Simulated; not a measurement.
# Si_C (+2) in a 54-atom cell of SiC (F-43m)

Wanted: the geometry of Si_C at charge +2 in SiC (F-43m), and the states that it brings. We take a cell of 54 host atoms with 1 C taken out and 1 Si put in.

Method: plane-wave PAW DFT, r2SCAN; relaxation and single points of a defect supercell at fixed charge in a uniform background.

## 1. The structure

The cell holds 54 atoms: 28 Si and 26 C. Cell: a = 9.242 Å, b = 9.242 Å, c = 9.242 Å, α = 60.0°, β = 60.0°, γ = 60.0°. It derives from SiC (space group F-43m). Nearest the centre at fractional (0.417, 0.417, 0.417): Si28 at 0.00 Å, Si29 at 1.89 Å, Si33 at 1.89 Å, Si45 at 1.89 Å, Si27 at 1.89 Å, C46 at 3.08 Å, C34 at 3.08 Å, C16 at 3.08 Å. The cell carries charge +2.

The host's dielectric constants go in as inputs: 7.06 for the electrons alone, 10.43 with the ions, computed on the host (DFPT, PBEsol, on the r2SCAN cell), and a cell off the functional's own equilibrium shifts the ionic part.

The cell's shortest repeat is 9.2 Å.

Spin is on, and the cell's moment is fixed at 2 μB.

## 2. Relaxation, r2SCAN

Each atom starts 0.05 Å or so off its site in a random direction: a symmetric start keeps its symmetry, and would miss off-centre moves and Jahn–Teller distortions. Forces are taken on a 2×2×2 shifted mesh. The cell holds 2 electrons fewer than the neutral one, with a uniform background that keeps it neutral on the whole. The moment is locked at 2 μB to get this spin state; other moments, where tried, are runs of their own.

File qp2_M2.relax/input.yaml:

```yaml
crystal:
  lattice:
    - [0.0, 6.53488873, 6.53488873]
    - [6.53488873, 0.0, 6.53488873]
    - [6.53488873, 6.53488873, 0.0]
  atoms:
    - { symbol: Si, position: [0.0, 0.0, 0.0] }
    - { symbol: C, position: [0.08333333, 0.08333333, 0.08333333] }
    - { symbol: Si, position: [0.0, 0.0, 0.33333333] }
    - { symbol: C, position: [0.08333333, 0.08333333, 0.41666667] }
    - { symbol: Si, position: [0.0, 0.0, 0.66666667] }
    - { symbol: C, position: [0.08333333, 0.08333333, 0.75] }
    - { symbol: Si, position: [0.0, 0.33333333, 0.0] }
    - { symbol: C, position: [0.08333333, 0.41666667, 0.08333333] }
    - { symbol: Si, position: [0.0, 0.33333333, 0.33333333] }
    - { symbol: C, position: [0.08333333, 0.41666667, 0.41666667] }
    - { symbol: Si, position: [0.0, 0.33333333, 0.66666667] }
    - { symbol: C, position: [0.08333333, 0.41666667, 0.75] }
    - { symbol: Si, position: [0.0, 0.66666667, 0.0] }
    - { symbol: C, position: [0.08333333, 0.75, 0.08333333] }
    - { symbol: Si, position: [0.0, 0.66666667, 0.33333333] }
    - { symbol: C, position: [0.08333333, 0.75, 0.41666667] }
    - { symbol: Si, position: [0.0, 0.66666667, 0.66666667] }
    - { symbol: C, position: [0.08333333, 0.75, 0.75] }
    - { symbol: Si, position: [0.33333333, 0.0, 0.0] }
    - { symbol: C, position: [0.41666667, 0.08333333, 0.08333333] }
    - { symbol: Si, position: [0.33333333, 0.0, 0.33333333] }
    - { symbol: C, position: [0.41666667, 0.08333333, 0.41666667] }
    - { symbol: Si, position: [0.33333333, 0.0, 0.66666667] }
    - { symbol: C, position: [0.41666667, 0.08333333, 0.75] }
    - { symbol: Si, position: [0.33333333, 0.33333333, 0.0] }
    - { symbol: C, position: [0.41666667, 0.41666667, 0.08333333] }
    - { symbol: Si, position: [0.33333333, 0.33333333, 0.33333333] }
    - { symbol: Si, position: [0.41666667, 0.41666667, 0.41666667] }
    - { symbol: Si, position: [0.33333333, 0.33333333, 0.66666667] }
    - { symbol: C, position: [0.41666667, 0.41666667, 0.75] }
    - { symbol: Si, position: [0.33333333, 0.66666667, 0.0] }
    - { symbol: C, position: [0.41666667, 0.75, 0.08333333] }
    - { symbol: Si, position: [0.33333333, 0.66666667, 0.33333333] }
    - { symbol: C, position: [0.41666667, 0.75, 0.41666667] }
    - { symbol: Si, position: [0.33333333, 0.66666667, 0.66666667] }
    - { symbol: C, position: [0.41666667, 0.75, 0.75] }
    - { symbol: Si, position: [0.66666667, 0.0, 0.0] }
    - { symbol: C, position: [0.75, 0.08333333, 0.08333333] }
    - { symbol: Si, position: [0.66666667, 0.0, 0.33333333] }
    - { symbol: C, position: [0.75, 0.08333333, 0.41666667] }
    - { symbol: Si, position: [0.66666667, 0.0, 0.66666667] }
    - { symbol: C, position: [0.75, 0.08333333, 0.75] }
    - { symbol: Si, position: [0.66666667, 0.33333333, 0.0] }
    - { symbol: C, position: [0.75, 0.41666667, 0.08333333] }
    - { symbol: Si, position: [0.66666667, 0.33333333, 0.33333333] }
    - { symbol: C, position: [0.75, 0.41666667, 0.41666667] }
    - { symbol: Si, position: [0.66666667, 0.33333333, 0.66666667] }
    - { symbol: C, position: [0.75, 0.41666667, 0.75] }
    - { symbol: Si, position: [0.66666667, 0.66666667, 0.0] }
    - { symbol: C, position: [0.75, 0.75, 0.08333333] }
    - { symbol: Si, position: [0.66666667, 0.66666667, 0.33333333] }
    - { symbol: C, position: [0.75, 0.75, 0.41666667] }
    - { symbol: Si, position: [0.66666667, 0.66666667, 0.66666667] }
    - { symbol: C, position: [0.75, 0.75, 0.75] }
  host:
    repeats: [3, 3, 3]
    atoms:
      - { symbol: Si, position: [0.0, 0.0, 0.0] }
      - { symbol: C, position: [0.25, 0.25, 0.25] }
total_charge: 2
basis:
  ecutwfc: 500
  xc_grid: 2
hamiltonian:
  xc: r2scan
  pseudopotentials: { kind: paw, paw: { folder: soft_1 } }
kpoints:
  mp_grid: { grid: [2, 2, 2], shift: [0.5, 0.5, 0.5] }
magnetization:
  spin_polarized: true
  initial_magnetization: 2
  spin_locking: { lock_magnetization: hard }
scf:
  occupations: { method: fixed }
  max_iter: 100
output:
  forces: true
  charged_corrections:
    epsilon: 7.06
    static_epsilon: 10.43
    defect_position: [0.416667, 0.416667, 0.416667]
relax:
  f_tol: 0.02
  max_steps: 80
  random_displacement: { amplitude: 0.05, seed: 5669 }
checkpoint:
  write: "../qp2_M2.relax.run"
  compress: false
  write_wavefunctions: true
  write_every: 100000
```

Run with:

```bash
dft run input.yaml --threads 4 --pin off --max-ram 7536MiB --backend cpu --events-out ev --progress --plain --runs-dir out
```

Numbers of over 12 decimals in the logs are rounded to 6 here.

The log of the run:

```text
[... repeated set-up lines and file paths are left out, and long positions are rounded to six places ...]
Warning: This run holds its total moment fixed (magnetization.spin_locking.lock_magnetization: hard) and mixes its density by anderson or broyden (scf.mixing.algorithm, typed or taken by auto). [...]
Engine: dft, aarch64-unknown-linux-gnu
Pseudopotentials: kind: paw
Pseudopotential: Si, paw, valence charge 4, recommended cutoff 500 eV (meta_gga), soft_1/Si.paw
Pseudopotential: C, paw, valence charge 4, recommended cutoff 500 eV (meta_gga), soft_1/C.paw
Functional definition: r2SCAN
  parameter k0 = 0.174
  parameter k1 = 0.065
  parameter a1 = 4.9479
  exchange = r2scan_x(k0 = k0, k1 = k1, a1 = a1)
  correlation = r2scan_c
Crystal: 54 atoms, lattice volume = 558.142 Å³
Basis set: ecut = 500 eV, 14163 PW (Γ), exchange–correlation on 144×144×144 points (8 copies of the dense FFT grid, shifted against one another)
Bands: 162, of which v1, the nominal top of the filled ones, is band 107 counted from 1 (106 counted from 0)
Symmetry: 1 space group operations
k-points: 4 of 8 (time reversal used)
Non-local potential: Si, projectors of the file, l = 0: 2, l = 1: 2, l = 2: 1
Non-local potential: C, projectors of the file, l = 0: 2, l = 1: 2, l = 2: 1
PAW form: soft (Blöchl's): semilocal exchange-correlation on the pseudo side does not see the compensation charge
PAW frozen core: Si, regenerated for the run's functional (the file was generated under x = pbe(κ = 0.804, μ = 0.219515), c = pbe(β = 0.066725))
PAW frozen core: C, regenerated for the run's functional (the file was generated under x = pbe(κ = 0.804, μ = 0.219515), c = pbe(β = 0.066725))
PAW one-centre angular grid: Si, 302 points (default); XC on 160 Gauss nodes
PAW one-centre angular grid: C, 302 points (default); XC on 219 of its mesh's 2255 points in the sphere
Initial density: superposition of atomic densities (chi_scale 0.1, normalization cell)
Starting moments: Σ|m| = 2 μB on 54 of 54 sites
Initial wavefunctions: pseudopotential atomic-orbital guess
Functional: x = r2scan, c = r2scan; τ floored in thin density (d = 2e-4 eV/Å³)
SCF iter   1: F=—  HF=-24498.216586 eV  |F-HF|=—  |Δ(HF+E_count)|=         —  Δρ=7.36e-2 (↑7.36e-2 ↓7.10e-2)  dr2=1.44e2  dr2_τ=3.60e0  dr2_m=4.26e-2  M=2.000 μB ∫|m|=2.001 μB  β_m=1.20  ethr=3.10e-3  ⟨swp⟩=5.4  Hψ=4573  notcnv=0  defer=404
preconditioner: auto → Resta (q_TF=auto, 2.325 Å⁻¹)  ε∞=3.9  [insulator: Δε(μ)=0.050 eV  Ē_g=13.432 eV  n_scr=112 (ndim 8)  ℏωp=23.0 eV  f_vac=0.000  ε∞_Penn≈3.9]
spin=Collinear: Resta preconditioning applied to the charge; magnetization (m = ρ↑ − ρ↓) channel mixes plain (no charge-response kernel on spin).
SCF iter   2: F=—  HF=-24469.889156 eV  |F-HF|=—  |Δ(HF+E_count)|=    2.83e1  Δρ=4.25e-2 (↑4.25e-2 ↓4.17e-2)  dr2=4.70e1  dr2_τ=2.03e-1  dr2_m=1.31e-2  M=2.000 μB ∫|m|=2.185 μB  β_m=1.20  ethr=3.10e-3  ⟨swp⟩=3.0  Hψ=2256  notcnv=0  defer=424  κ⁻¹=1.0e0(r=1)
SCF iter   3: F=—  HF=-24461.129053 eV  |F-HF|=—  |Δ(HF+E_count)|=    8.76e0  Δρ=1.64e-2 (↑1.64e-2 ↓1.64e-2)  dr2=4.67e0  dr2_τ=1.82e-2  dr2_m=6.53e-3  M=2.000 μB ∫|m|=2.341 μB  β_m=1.20  ethr=3.10e-3  ⟨swp⟩=3.0  Hψ=1805  notcnv=0  defer=421  κ⁻¹=6.4e-2(r=2)
SCF iter   4: F=—  HF=-24461.423289 eV  |F-HF|=—  |Δ(HF+E_count)|=   2.94e-1  Δρ=1.04e-2 (↑1.04e-2 ↓1.03e-2)  dr2=1.45e0  dr2_τ=7.35e-3  dr2_m=6.18e-4  M=2.000 μB ∫|m|=2.264 μB  β_m=1.20  ethr=2.18e-3  ⟨swp⟩=3.0  Hψ=1984  notcnv=0  defer=418  κ⁻¹=6.8e-3(r=3)
SCF iter   5: F=—  HF=-24461.619899 eV  |F-HF|=—  |Δ(HF+E_count)|=   1.97e-1  Δρ=3.12e-3 (↑2.97e-3 ↓3.12e-3)  dr2=1.68e-1  dr2_τ=1.01e-3  dr2_m=4.92e-4  M=2.000 μB ∫|m|=2.193 μB  β_m=1.20  ethr=6.79e-4  ⟨swp⟩=3.5  Hψ=1508  notcnv=0  defer=424  κ⁻¹=6.3e-4(r=4)
SCF iter   6: F=—  HF=-24461.640302 eV  |F-HF|=—  |Δ(HF+E_count)|=   2.04e-2  Δρ=1.00e-3 (↑1.00e-3 ↓8.89e-4)  dr2=1.63e-2  dr2_τ=1.08e-4  dr2_m=7.28e-4  M=2.000 μB ∫|m|=2.211 μB  β_m=1.20  ethr=7.84e-5  ⟨swp⟩=3.2  Hψ=1674  notcnv=0  defer=424  κ⁻¹=1.8e-4(r=5)
SCF iter   7: F=—  HF=-24461.644489 eV  |F-HF|=—  |Δ(HF+E_count)|=   4.19e-3  Δρ=5.27e-4 (↑5.06e-4 ↓5.27e-4)  dr2=4.54e-3  dr2_τ=3.18e-5  dr2_m=5.25e-5  M=2.000 μB ∫|m|=2.212 μB  β_m=1.20  ethr=7.62e-6  ⟨swp⟩=2.4  Hψ=1577  notcnv=0  defer=424  κ⁻¹=3.9e-5(r=6)
SCF iter   8: F=—  HF=-24461.644953 eV  |F-HF|=—  |Δ(HF+E_count)|=   4.64e-4  Δρ=3.12e-4 (↑2.79e-4 ↓3.12e-4)  dr2=1.03e-3  dr2_τ=1.12e-5  dr2_m=2.53e-5  M=2.000 μB ∫|m|=2.210 μB  β_m=1.20  ethr=2.12e-6  ⟨swp⟩=2.2  Hψ=2017  notcnv=0  defer=424  κ⁻¹=5.9e-6(r=7)
SCF iter   9: F=—  HF=-24461.645354 eV  |F-HF|=—  |Δ(HF+E_count)|=   4.01e-4  Δρ=1.10e-4 (↑1.08e-4 ↓1.10e-4)  dr2=1.81e-4  dr2_τ=1.03e-6  dr2_m=2.68e-6  M=2.000 μB ∫|m|=2.214 μB  β_m=1.20  ethr=4.83e-7  ⟨swp⟩=2.0  Hψ=1572  notcnv=0  defer=424  κ⁻¹=1.6e-6(r=8)
SCF iter  10: F=—  HF=-24461.645421 eV  |F-HF|=—  |Δ(HF+E_count)|=   6.70e-5  Δρ=5.12e-5 (↑4.56e-5 ↓5.12e-5)  dr2=4.95e-5  dr2_τ=3.55e-7  dr2_m=2.39e-6  M=2.000 μB ∫|m|=2.213 μB  β_m=1.20  ethr=8.45e-8  ⟨swp⟩=2.0  Hψ=1754  notcnv=0  defer=424  κ⁻¹=8.8e-7(r=8)
SCF iter  11: F=—  HF=-24461.645432 eV  |F-HF|=—  |Δ(HF+E_count)|=   1.15e-5  Δρ=1.74e-5 (↑1.48e-5 ↓1.74e-5)  dr2=4.40e-6  dr2_τ=4.16e-8  dr2_m=3.00e-7  M=2.000 μB ∫|m|=2.212 μB  β_m=1.20  ethr=4.67e-9  ⟨swp⟩=3.0  Hψ=4036  notcnv=0  κ⁻¹=2.1e-6(r=8)
SCF iter  12: F=-24461.645433 eV  HF=-24461.645433 eV  |F-HF|=2.60e-7  |Δ(HF+E_count)|=   9.28e-7  Δρ=8.07e-6 (↑8.07e-6 ↓7.63e-6)  dr2=1.27e-6  dr2_τ=6.00e-9  dr2_m=1.32e-8  M=2.000 μB ∫|m|=2.212 μB  ethr=2.06e-9  ⟨swp⟩=3.5  Hψ=3368  notcnv=0
SCF 1 converged in 12 iterations: F = -24461.645433 eV  dr2 = 1.27e-6
  greatest PAW one-centre occupation: 0.775 electrons in one spin orbital (limit 2), on the Si atom at site 27 (counted from 0), in its partial waves of l = 0
relax step   1: F+E_penalty+E_count = -24461.64543304 eV  Δ(F+E_penalty+E_count) = +0.000e0 eV  max|allowed force component| = 6.821e0 eV/Å  Δτ_max = 0.0000 Å  (12 SCF iters, dr2 threshold 1.00e-5 eV, accepted)
[... the SCF cycles and remarks between the steps are left out from here to the last step ...]
relax step   2: F+E_penalty+E_count = -24467.37101902 eV  Δ(F+E_penalty+E_count) = -5.726e0 eV  max|allowed force component| = 1.985e0 eV/Å  Δτ_max = 0.1964 Å  (9 SCF iters, dr2 threshold 1.00e-4 eV, accepted)
relax step   3: F+E_penalty+E_count = -24468.38950978 eV  Δ(F+E_penalty+E_count) = -1.018e0 eV  max|allowed force component| = 3.834e-1 eV/Å  Δτ_max = 0.1299 Å  (8 SCF iters, dr2 threshold 1.00e-4 eV, accepted)
[...]
SCF iter   2: F=—  HF=-24468.423892 eV  |F-HF|=—  |Δ(HF+E_count)|=   2.58e-5  Δρ=1.63e-4 (↑1.56e-4 ↓1.63e-4)  dr2=5.54e-4  dr2_τ=6.01e-7  dr2_m=5.65e-7  M=2.000 μB ∫|m|=2.133 μB  β_m=1.20  ethr=4.92e-7  ⟨swp⟩=2.4  Hψ=1953  notcnv=0  defer=423  κ⁻¹=1.0e0(r=1)
SCF iter   3: F=—  HF=-24468.423782 eV  |F-HF|=—  |Δ(HF+E_count)|=   1.10e-4  Δρ=7.48e-5 (↑7.48e-5 ↓7.18e-5)  dr2=1.06e-4  dr2_τ=2.02e-7  dr2_m=1.24e-7  M=2.000 μB ∫|m|=2.133 μB  β_m=1.20  ethr=2.59e-7  ⟨swp⟩=2.1  Hψ=1626  notcnv=0  defer=409  κ⁻¹=2.5e-1(r=2)
SCF iter   4: F=—  HF=-24468.423753 eV  |F-HF|=—  |Δ(HF+E_count)|=   2.94e-5  Δρ=2.69e-5 (↑2.69e-5 ↓2.56e-5)  dr2=1.24e-5  dr2_τ=4.68e-8  dr2_m=1.12e-7  M=2.000 μB ∫|m|=2.133 μB  β_m=1.20  ethr=4.95e-8  ⟨swp⟩=2.0  Hψ=1560  notcnv=0  defer=387  κ⁻¹=1.1e-2(r=3)
SCF iter   5: F=—  HF=-24468.423567 eV  |F-HF|=—  |Δ(HF+E_count)|=   1.86e-4  Δρ=1.11e-5 (↑1.10e-5 ↓1.11e-5)  dr2=1.91e-6  dr2_τ=7.69e-9  dr2_m=2.02e-8  M=2.000 μB ∫|m|=2.133 μB  β_m=1.20  ethr=5.81e-9  ⟨swp⟩=2.0  Hψ=1576  notcnv=0  defer=385  κ⁻¹=1.0e-3(r=4)
SCF iter   6: F=—  HF=-24468.423567 eV  |F-HF|=—  |Δ(HF+E_count)|=   5.92e-7  Δρ=5.18e-6 (↑5.18e-6 ↓5.12e-6)  dr2=4.01e-7  dr2_τ=1.81e-9  dr2_m=6.07e-9  M=2.000 μB ∫|m|=2.133 μB  β_m=1.20  ethr=8.93e-10  ⟨swp⟩=2.0  Hψ=1560  notcnv=0  defer=385  κ⁻¹=4.6e-4(r=5)
SCF iter   7: F=—  HF=-24468.423567 eV  |F-HF|=—  |Δ(HF+E_count)|=   1.60e-7  Δρ=1.90e-6 (↑1.90e-6 ↓1.82e-6)  dr2=6.24e-8  dr2_τ=3.63e-10  dr2_m=1.04e-9  M=2.000 μB ∫|m|=2.133 μB  β_m=1.20  ethr=4.67e-11  ⟨swp⟩=4.4  Hψ=3691  notcnv=0  κ⁻¹=9.5e-5(r=6)
SCF iter   8: F=-24468.423567 eV  HF=-24468.423567 eV  |F-HF|=4.43e-9  |Δ(HF+E_count)|=   2.53e-8  Δρ=6.98e-7 (↑6.89e-7 ↓6.98e-7)  dr2=7.42e-9  dr2_τ=4.87e-11  dr2_m=1.74e-10  M=2.000 μB ∫|m|=2.133 μB  ethr=2.91e-11  ⟨swp⟩=4.0  Hψ=3687  notcnv=0
SCF 6 converged in 8 iterations: F = -24468.423567 eV  dr2 = 7.42e-9
relax step   6: F+E_penalty+E_count = -24468.42356741 eV  Δ(F+E_penalty+E_count) = -9.522e-4 eV  max|allowed force component| = 1.730e-2 eV/Å  Δτ_max = 0.0065 Å  (8 SCF iters, accepted)
NSCF: frozen V_eff on 4 k-points
the band table was solved once a step of the walk had ended and its energy, with any forces and stress, was formed, with the checks that follow a solve (7729 applications of the Hamiltonian). They found nothing against the state; [...]
iter 1 solved again at ethr=3.46e-12 eV; its pass at ethr=3.10e-3 eV (dr2=7.41e-9 eV) is discarded
SCF iter   1: F=—  HF=-24468.423567 eV  |F-HF|=—  |Δ(HF+E_count)|=         —  Δρ=6.98e-7 (↑6.89e-7 ↓6.98e-7)  dr2=7.42e-9  dr2_τ=4.87e-11  dr2_m=1.74e-10  M=2.000 μB ∫|m|=2.133 μB  β_m=1.20  ethr=3.46e-12  ⟨swp⟩=2.0  Hψ=4412  notcnv=0
SCF iter   2: F=-24468.423567 eV  HF=-24468.423567 eV  |F-HF|=2.78e-9  |Δ(HF+E_count)|=   2.95e-9  Δρ=5.12e-7 (↑5.07e-7 ↓5.12e-7)  dr2=4.01e-9  dr2_τ=2.07e-11  dr2_m=1.14e-11  M=2.000 μB ∫|m|=2.133 μB  ethr=3.46e-12  ⟨swp⟩=2.2  Hψ=2186  notcnv=0
SCF 7 converged in 2 iterations: F = -24468.423567 eV  dr2 = 4.01e-9
NSCF: frozen V_eff on 4 k-points
the band table was solved once a step of the walk had ended and its energy, with any forces and stress, was formed, with the checks that follow a solve (4869 applications of the Hamiltonian). They found nothing against the state; [...]
SCF converged after 2 iterations
Stability not checked: this state was not tested for a lower state beside it, because the mixer in use, unlike msr1, does not test its closes by its own steps (another_mixer; see scf.mixing.algorithm and scf.lower_state_search)
Magnetization: 2.0000 μB (108.0000 up, 106.0000 down)
Absolute magnetization: 2.1363 μB (∫|ρ↑−ρ↓|, with the PAW one-centre terms)
Spin contamination: 0.0056 ħ² per cell (⟨S²⟩ above its minimum at these occupations)
Per-site moments (μB) at R_I (Å): [(0.000335105, 0.776794), (0.00694888, 0.775734), (0.00793564, 0.770891), [... 51 left out ...]
Free energy (F): -24468.423567 eV
Harris-Foulkes:  -24468.423567 eV  (|F-HF|=2.78e-9)
Internal energy: -24468.423567 eV  (E = F + TS)
E sigma→0 (E₀):  -24468.423567 eV
Fermi energy:    9.767899 (↑ 9.767899, ↓ 9.695400) eV
--- Per-component energies (eV) ---
  E_band       = 707.151694
  E_kinetic    = 3550.495289
  E_local      = -2521.419390  (includes V_loc(G=0)·N_el)
  E_nonlocal   = 1190.571563
  E_hartree    = 868.185737
  E_xc         = -2730.873134
  E_vxc        = -3147.533621  (∫ρ·V_xc dr)
  E_paw        = -17154.713532  (= ΣΔE_a)
  E_vpaw       = -246.829332  (= ΣTr[D̂ρ^β])
  E_aug_tail   = 0.000409  (compensation charges beyond the density's cutoff)
  E_vtau       = 145.495283  (kinetic-family band-sum trace: ∫τ·v_τ [+ j·A + Jᵃ·Aᵃ] dr)
  E_ewald      = -7667.886261
  E_core_change = -2.784248  (= ΣΔE_core)
  E_smearing   = -0.000000  (= −TS)
  E_closure    = 0.000000  (closes the sum)
  E_deformation_potential = 36.618831  (in the stress; not in F)
  Σ components = -24468.423567   (vs F -24468.423567, Δ=0.00e0)
--- Forces (eV/Å), atoms counted from 1 ---
  atom   1  Si     0.00304582    -0.00340412    -0.00292200
  atom   2  C      0.00240307     0.00388262     0.00159077
  [... 9 atoms left out ...]
  atom  12  C     -0.00284054     0.00574562     0.00393667
  [... 3 atoms left out ...]
  atom  16  C      0.00049340    -0.00024853     0.00399334
  [... 10 atoms left out ...]
  atom  27  Si     0.00237021     0.00487059     0.00640338
  atom  28  Si    -0.00341278     0.00209896     0.00390955
  atom  29  Si    -0.00766523    -0.00477712     0.00069601
  atom  30  C     -0.00246621    -0.00417008    -0.00305110
  [... 2 atoms left out ...]
  atom  33  Si    -0.01584041     0.00767665    -0.01112366
  atom  34  C     -0.00020156    -0.00042030    -0.00174310
  [... 10 atoms left out ...]
  atom  45  Si     0.00415373    -0.00934307    -0.01070248
  atom  46  C     -0.00449687    -0.00277810    -0.00264582
  [... 8 atoms left out ...]
  max |Σ_I F_I| component: 2.10e-3 eV/Å
--- Charged-cell corrections in eV (Makov–Payne, q = +2.000 e, ε = 10.430) ---
  F (periodic)     = -24468.423567  (uncorrected; the corrections below are reported, never added to it)
  E_corr1          = +0.968625  (monopole, q²α_M/2εL)
  F Makov-Payne    = -24467.454943  (F + E_corr1; no measured alignment; for a localised charge, not one spread in a band: unchecked)
  no potential alignment in this run, which stands beside a crystal: run the host's input off dft write-host-input, and read the two finished runs by dft place-levels (neither reads a slab, a wire or a sheet, whose cell leaves a vacuum)
--- Band table (eV; the first three rows and the last of 8) ---
  k-point 0 ↑: bands = ["-6.6074", "-5.5304", "-4.9167", "-4.9158", [... 154 left out ...] "17.9782", "18.2314", "18.3814", "18.4605"]
  k-point 1 ↑: bands = ["-6.2522", "-5.8724", "-5.5042", "-5.2242", [... 154 left out ...] "18.2061", "18.2086", "18.2956", "18.3416"]
  [... further k-points left out ...]
--- Relaxed structure (6 steps of the walk, 5 accepted, 0 SCFs on fresh bases) ---
  F+E_penalty+E_count = -24468.42356741 eV   max|allowed force component| = 1.730e-2 eV/Å
  atoms:
    - { symbol: Si, position: [-0.000125, -0.000849, 2.754292722740838e-5] }
    - { symbol: C, position: [0.083457, 0.082764, 0.083636] }
    [... 9 atoms left out ...]
    - { symbol: C, position: [0.077841, 0.417280, 0.753515] }
    [... 3 atoms left out ...]
    - { symbol: C, position: [0.077865, 0.752629, 0.418153] }
    [... 10 atoms left out ...]
    - { symbol: Si, position: [0.320003, 0.319294, 0.320206] }
    - { symbol: Si, position: [0.416572, 0.416004, 0.416803] }
    - { symbol: Si, position: [0.320358, 0.319660, 0.706176] }
    - { symbol: C, position: [0.417851, 0.417142, 0.753521] }
    [... 2 atoms left out ...]
    - { symbol: Si, position: [0.320320, 0.705407, 0.320516] }
    - { symbol: C, position: [0.417838, 0.752650, 0.418017] }
    [... 10 atoms left out ...]
    - { symbol: Si, position: [0.705997, 0.319658, 0.320544] }
    - { symbol: C, position: [0.753344, 0.417145, 0.418025] }
    [... 8 atoms left out ...]
```

Elapsed: 6.4 min, on 4 threads of Arm Neoverse V1, shared host; peak memory 3.2 GiB; 25 min of CPU time.

Step by step:

```csv
step,energy less that of the first step (eV),largest force component (eV/Å)
1,0.0000,6.8212
2,-5.7256,1.9854
3,-6.7441,0.3834
4,-6.7772,0.0632
5,-6.7760,0.1021
6,-6.7781,0.0173
```

Relaxation step 5 was tried and not accepted.

The atoms that moved most (Å, from the sites as typed, ahead of the random displacement, the mean shift of all atoms taken out):

```csv
atom,dx,dy,dz,length
Si27,-0.176,-0.175,-0.176,0.304
Si33,0.171,-0.171,0.171,0.297
Si45,-0.171,0.171,0.171,0.296
Si29,0.171,0.171,-0.171,0.296
C24,-0.016,0.029,-0.029,0.044
C40,-0.029,0.029,-0.016,0.044
C12,0.029,-0.015,-0.029,0.044
C44,-0.029,-0.015,0.029,0.044
```

The largest force component ends at 0.0173 eV/Å, within the tolerance of 0.02 eV/Å. The energy fell by 6.78 eV, counted from the randomly displaced start.

Neighbours of Si28 at the end:

```csv
atom,distance (Å)
Si29,2.184
Si33,2.184
Si45,2.184
Si27,2.187
C10,3.116
C26,3.116
C22,3.117
C16,3.121
C32,3.121
C12,3.121
C44,3.122
C24,3.122
C40,3.122
C34,3.123
C30,3.123
C46,3.123
```

(Part 1 of 2 ends here.)

[Logs are printed without paths, hosts, clocks, repeated set-up lines and the standing remarks that a program may print on its own settings, such as how far it seeks lower states.]

[Hosts, paths, dates, database ids (printed as entryN), source tags and the programs' standing remarks are cut or masked in the printed files.]

[A defect's name tells the site on which it was built; relaxed atoms can leave that site.]

[For some hosts the program warned that the k-mesh of the response run may be too coarse for force constants and the static dielectric constant; such warnings are not shown here.]
